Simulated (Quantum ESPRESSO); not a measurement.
Consider BaO, space group Fm-3m.

```xyz
2
Lattice="0.0000 2.7261 2.7261 2.7261 0.0000 2.7261 2.7261 2.7261 0.0000" Properties=species:S:1:pos:R:3 pbc="T T T"
Ba    0.0000    0.0000    0.0000
O     2.7261    2.7261    2.7261
```

Level of theory: DFT LDA, scalar-relativistic, plane waves, PseudoDojo norm-conserving pseudopotentials, in Quantum ESPRESSO 7.5. Run with cutoff 84 Ry, 8×8×8 k-mesh, fixed occupations, acoustic sum rule “simple”.

Unit eigenvectors of the mass-weighted matrix after the sum rule; no LO-TO term.

The database entry behind the starting cell differs from later determinations by our own check (0.1 to 0.3 % short, probably kX units), so it need not match the best structure at ambient conditions.

Question: What does the calculation give for the vibrational modes at Γ?

2 atoms give 6 modes, of which three are translations at zero and 3 are optical. In the optical mode the centre of mass rests, so O takes the share M(Ba)/(M(O) + M(Ba)) = 90 % of the kinetic energy. The highest mode in this list at Γ lies at 97.8 cm⁻¹.

The modes at Γ (shares of kinetic energy by element, %):

| mode | frequency (cm⁻¹) | symmetry | Ba % | O % |
| --- | --- | --- | --- | --- |
| 1 | 0.0 | acoustic | 90 | 10 |
| 2 | 0.0 | acoustic | 90 | 10 |
| 3 | 0.0 | acoustic | 90 | 10 |
| 4 | 97.8 | T1u | 10 | 90 |
| 5 | 97.8 | T1u | 10 | 90 |
| 6 | 97.8 | T1u | 10 | 90 |

Displacements in mode 6 (97.8 cm⁻¹), the largest set to 1:
```
Ba1  0.00  0.00 -0.12
O2   0.00  0.00  1.00
```

Wall times in the study that this comes from, which may hold more runs than are used here (LDA, BaO, 2 atoms, k-mesh 8×8×8, cutoff 84 Ry), on shared hosts:

| program | run | hardware | wall time |
| --- | --- | --- | --- |
| Quantum ESPRESSO's pw.x | SCF | 4 MPI ranks of Intel Xeon at 2.70GHz | 14 s |
| Quantum ESPRESSO's ph.x | phonons by linear response | 4 MPI ranks of Intel Xeon at 2.70GHz | 2.8 min |
| Quantum ESPRESSO's dynmat.x | zone-centre modes, IR and Raman | 1 thread of Intel Xeon at 2.70GHz | 0.8 s |

Each time is that of one step. Some steps read the files of earlier runs, which need not all be listed here.

[Host names and launcher messages were left out of these logs when they were recorded.]

[Logs are printed without paths, hosts, clocks, repeated set-up lines and the standing remarks that a program may print on its own settings, such as how far it seeks lower states.]

[Hosts, paths, dates, database ids (printed as entryN), source tags and the programs' standing remarks are cut or masked in the printed files.]
